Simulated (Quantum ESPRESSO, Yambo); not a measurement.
# PbS (Galena): G0W0 with Yambo, start to end, part 3 of 3

Wanted: ground state, empty states, screening and self-energy for PbS (Galena).

Quantum ESPRESSO 7.5 and Yambo 5.3.0; PBE and many-body steps on it, plane waves. Known limits of the many-body steps: not at the basis limit; model gap, bands may invert with spin-orbit coupling; no spin-orbit coupling; coarse k mesh.

So far. Step 3 (Bands along the symmetry lines): The gap is 0.368 eV, as in the run before at this level. Step 4 (Empty states on the mesh, 4×4×4 mesh, 231 bands): On this mesh the gap is 0.368 eV.

The database entry behind the starting cell differs from later determinations by our own check (about 0.1 % short), so it need not match the best structure at ambient conditions.

### Step 6. Screening and self-energy, 4×4×4 mesh, 231 bands, screening to 210.9 eV

G0W0 replaces the xc potential by the self-energy, built once from these orbitals. Only a window of levels is corrected, while the sums run over the empty bands that the input names.

This step: G0W0 on PBE, plane waves, norm-conserving pseudopotentials.

File gw1.in:

```
HF_and_locXC
gw0
dyson
ppa
em1d
rim_cut
RandQpts= 1000000
RandGvec= 1 RL
EXXRLvcs= 76 Ry
VXCRLvcs= 304 Ry
Chimod= "HARTREE"
% BndsRnXp
 1 | 231 |
%
NGsBlkXp= 15.5 Ry
% LongDrXp
 1 | 1 | 1 |
%
% GbndRnge
 1 | 231 |
%
DysSolver= "n"
ExtendOut
PPAPntXp= 27.21138 eV
% QPkrange
 3 | 3 | 13 | 16 |
 1 | 1 | 13 | 16 |
%
```

Started as:

```
$ OMP_NUM_THREADS=1 mpirun -n 4 yambo -F gw1.in -J gw1 -C gw1 > gw1.log
```

The log of the run:

```text
 Yambo, version 5.3.0

 [02] CORE Variables Setup
 =========================

  [... cell, symmetries and grids as in the set-up ...]

  [02.05] Energies & Occupations
  ==============================

  [X] === General ===
  [X] Electronic Temperature                        :  0.000000  0.000000 [eV K]
  [X] Bosonic    Temperature                        :  0.000000  0.000000 [eV K]
  [X] Finite Temperature mode                       : no
  [X] El. density                                   :  0.53669E+24 [cm-3]
  [X] Fermi Level                                   :  9.908065 [eV]

  [X] === Gaps and Widths ===
  [X] Conduction Band Min                           :  0.368214 [eV]
  [X] Valence Band Max                              :  0.000000 [eV]
  [X] Filled Bands                                  :  14
  [X] Empty Bands                                   :   15  231
  [X] Direct Gap                                    :  0.368214 [eV]
  [X] Direct Gap localized at k                     :  3
  [X] Indirect Gap                                  :  0.368214 [eV]
  [X] Indirect Gap between kpts                     :  3  3
  [X] Last valence band width                       :  3.438853 [eV]
  [X] 1st conduction band width                     :  4.848504 [eV]

 [03] Transferred momenta grid and indexing
 ==========================================

 IBZ Q-points                                      :   8
 BZ  Q-points                                      :   64

 K/Q-points units:
 rlu = crystal or reduced units; cc = cartesian coordinates; iku = interal k-units

 Q [1]          [rlu]:  0.000000  0.000000  0.000000
 Q [2]          [rlu]:  0.43103E-17  0.43103E-17  0.25000
 Q [3]          [rlu]: -0.86205E-17 -0.86205E-17 -0.50000
 Q [4]          [rlu]:  0.82859E-17  0.25000      0.25000
 Q [5]          [rlu]:  0.91933E-17  0.25000      0.50000
 Q [6]          [rlu]: -0.86205E-17  0.25000     -0.25000
 Q [7]          [rlu]: -0.16572E-16 -0.50000     -0.50000
 Q [8]          [rlu]:  0.250000 -0.500000 -0.250000

 [04] Coloumb potential Random Integration (RIM)
 ===============================================

  [04.01] RIM initialization
  ==========================

  * Diagonal components only detected *

  8 x (sBL volume)        :  0.088068 [a.u.]
  sBZ random points       :  1000000
  Points outside the sBZ  :   7999624
  RL volume               :  0.704546 [a.u.]
  Integrated volume       :  0.704579 [a.u.]

  [04.02] RIM integrals
  =====================

  Gamma point sphere radius             :  0.080703 [a.u.]
  Points outside the sphere             :   799635
  [Int_sBZ(q=0) 1/q^2]*(Vol_sBZ)^(-1/3) =:  7.763403
                                 should be <:  7.795600

  Summary of Coulomb integrals for non-metallic bands |Q|[au] RIM/Bare

  Q [1] 0.100000E-4 0.995870 * Q [2] 0.242726 1.064399
  Q [4] 0.280276 1.062895 * Q [6] 0.396371 1.025542
  Q [5] 0.464786 1.018794 * Q [3] 0.485453 1.016436
  Q [7] 0.560553 1.013461 * Q [8] 0.626717 1.010414

 [05] Dipoles
 ============

  [05.01] Setup: observables and procedures
  =========================================

 [06] Dynamic Dielectric Matrix (PPA)
 ====================================

 [WR./gw1//ndb.pp]---------------------------------------------------------------
  Brillouin Zone Q/K grids (IBZ/BZ)                :    8   64    8   64
  RL vectors                                       :   4909 [WF]
  Coulomb cutoff potential                         : none
  Electronic Temperature                           :  0.000000 [K]
  Bosonic    Temperature                           :  0.000000 [K]
  PPA    diel. fun.  energies                      : Perdew, Burke & Ernzerhof(X)+Perdew, Burke & Ernzerhof(C)
  wavefunctions                                    : Perdew, Burke & Ernzerhof(X)+Perdew, Burke & Ernzerhof(C)
  Global Gauge                                     : length
  X matrix size                                    :   387
  X band range                                     :    1  231
  X e/h energy range                               : -1.000000 -1.000000 [eV]
  X Time ordering                                  : R
  X Hxc Kernel                                     : HARTREE
  X Drude frequency                                :  0.000000  0.000000
  X poles                                          :  100.0000 [o/o]
  RL vectors in the sum                            :   4909
  [r,Vnl] included                                 : yes
  Field direction                                  :  0.577350E-5  0.577350E-5  0.577350E-5
  BZ energy Double Grid                            : no
  BZ energy DbGd points                            : 0
  BZ Q point size factor                           : -1.000000
  X Optical Averaged directions                    : none

 [07] Local Exchange-Correlation + Non-Local Fock
 ================================================

 [VXC] Plane waves :  31283
 [EXS] Plane waves :   3943

 QP @ state[ 1 ] K range:  1  1
 QP @ state[ 1 ] b range:  13  16
 QP @ state[ 2 ] K range:  3  3
 QP @ state[ 2 ] b range:  13  16

 [xc] Functional : Perdew, Burke & Ernzerhof(X)+Perdew, Burke & Ernzerhof(C)
 [xc] LIBXC used to calculate xc functional
  PP Number of Atomic Species                      :  2
  NLCC RL compoments                               :  31283
  PP Number of Atomic Species                      :  2
  NLCC RL compoments                               :  31283

 [xc] E_xc :  -18.16916 [Ha]
      E_xc :  -36.33832 [Ry]

  Local XC kind (lXC) : Perdew, Burke & Ernzerhof(X)+Perdew, Burke & Ernzerhof(C)
  Non-Local XC kind (nlXC) : Hartree-Fock

  Corrections @ K [1] :  [eV]
 <13|nlXC|13> = -15.58534 -0.23323E-16 <13|lXC|13> = -12.64450  0.37763E-15
 <14|nlXC|14> = -15.58539  0.77547E-17 <14|lXC|14> = -12.64450 -0.28323E-15
 <15|nlXC|15> = -7.031510  0.12126E-17 <15|lXC|15> = -12.02605 -0.18882E-15
 <16|nlXC|16> = -7.031543  0.24993E-17 <16|lXC|16> = -12.02605 -0.94408E-16

  Corrections @ K [3] :  [eV]
 <13|nlXC|13> = -15.81709 -0.12440E-16 <13|lXC|13> = -13.03233  0.70806E-16
 <14|nlXC|14> = -15.16526 -0.10748E-16 <14|lXC|14> = -13.95007  0.14751E-16
 <15|nlXC|15> = -6.678641  0.27715E-17 <15|lXC|15> = -9.983040 -0.18882E-15
 <16|nlXC|16> = -7.283810  0.51524E-17 <16|lXC|16> = -10.96201  0.70806E-16

 [08] Dyson equation: Newton solver
 ==================================

  [08.01] G0W0 (W PPA)
  ====================

  [  GW  ] Bands range     :    1  231
  [GW/PPA] G damping       :  0.100000 [eV]

  QP @ state[ 1 ] K range:  1  1
  QP @ state[ 1 ] b range:  13  16
  QP @ state[ 2 ] K range:  3  3
  QP @ state[ 2 ] b range:  13  16

   Sc/G bands                                       :    1  231
   Sc/G damping                                     :  0.100000 ev
   Sc bands terminator                              : no
   Sx RL components                                 :   3943

   QP @ state[ 1 ] K range                          :  1  1
   QP @ state[ 1 ] b range                          :  13  16
   QP @ state[ 2 ] K range                          :  3  3
   QP @ state[ 2 ] b range                          :  13  16
   GF energies kind                                 : Perdew, Burke & Ernzerhof(X)+Perdew, Burke & Ernzerhof(C)
   GF WF`s kind                                     : Perdew, Burke & Ernzerhof(X)+Perdew, Burke & Ernzerhof(C)
   Xs energies kind                                 : Perdew, Burke & Ernzerhof(X)+Perdew, Burke & Ernzerhof(C)
   Xs WF`s kind                                     : Perdew, Burke & Ernzerhof(X)+Perdew, Burke & Ernzerhof(C)

 [11] Game Over & Game summary
```

This step gave:

```yaml
g0w0_gap_on_the_points_computed: 0.6680 eV
starting_gap_on_the_mesh: 0.3682 eV
k_of_the_valence_top: 0, 0, -0.5
k_of_the_conduction_bottom: 0, 0, -0.5
least_direct_g0w0_gap_on_the_computed_points: 0.6680 eV
z_at_the_valence_top: 0.7845
z_at_the_conduction_bottom: 0.8080
```

The gap on the mesh goes from 0.37 eV to 0.67 eV, a correction of +0.30 eV.

Limits: finite bands, cutoff and mesh; model gap, bands may invert with spin-orbit coupling; no spin-orbit coupling; coarse k mesh. v1 is the top filled band, c1 the lowest empty one. Levels before and after the correction, in eV, zero at the valence-band top of each column:

```csv
,conduction bottom,valence top
Kohn-Sham,0.37,0.00
G0W0,0.67,0.00
```

```csv
,level,energy (eV)
Kohn-Sham,(0 0 -0.5) v2,-1.781
Kohn-Sham,(0 0 -0.5) v1,0.000
Kohn-Sham,(0 0 -0.5) c1,0.368
Kohn-Sham,(0 0 -0.5) c2,1.964
G0W0,(0 0 -0.5) v2,-2.009
G0W0,(0 0 -0.5) v1,0.000
G0W0,(0 0 -0.5) c1,0.668
G0W0,(0 0 -0.5) c2,2.439
```

### Step 7. Where the time went

Times are wall times on the hardware named with each run, good to a factor of about two.

```csv
step,time,memory (GiB)
ground state,7.4 s,0.27
bands along the symmetry lines,6.6 s,0.23
empty states on the mesh,23 s,0.52
```

### Step 8. Summary of results

| Property | Result |
| --- | --- |
| PBE gap | 0.37 eV, direct |
| G0W0 gap on the mesh | 0.67 eV |
| GW settings | 4×4×4 mesh, 231 bands, screening to 210.9 eV, Godby-Needs plasmon pole |
| known limits | not at the basis limit; model gap, bands may invert with spin-orbit coupling; no spin-orbit coupling; coarse k mesh |

**Reading.** G0W0 moves the gap on the mesh from 0.37 eV to 0.67 eV (+0.30 eV), with Z of 0.78 and 0.81 at the edges. Only 2 of the mesh's irreducible points were corrected, so a valley elsewhere could overtake. The dearest step here is «screening and self-energy». Bands and cutoff are finite, so the gap is not at the basis limit. The miss can reach some tenths of an eV and take either sign; the mesh is an error of its own. In the G0W0 run levels were corrected at 2 k points alone, so a gap called «on the mesh» is the least over those, and an edge elsewhere would be missed. The 4×4×4 mesh is coarse for this cell, which bears on the long-range parts of exchange and screening. Where an edge is built on 6p states of lead, bismuth or thallium, scalar-relativistic gaps usually stand too wide, by a few tenths to over one eV. With atoms this heavy and so narrow a gap, spin-orbit coupling can invert the bands. These scalar-relativistic gaps are then model values, not to be set against experiment, and a spin-orbit change taken from DFT can't simply be added.

[Paths, hosts, dates, memory and timing lines, banners, echoed tables and standing remarks are left out of the program output.]

[Logs are printed without paths, hosts, clocks, repeated set-up lines and the standing remarks that a program may print on its own settings, such as how far it seeks lower states.]

[Runs of the session that timed out or met a known fault of the program may be left out.]

[Hosts, paths, dates, database ids (printed as entryN), source tags and the programs' standing remarks are cut or masked in the printed files.]
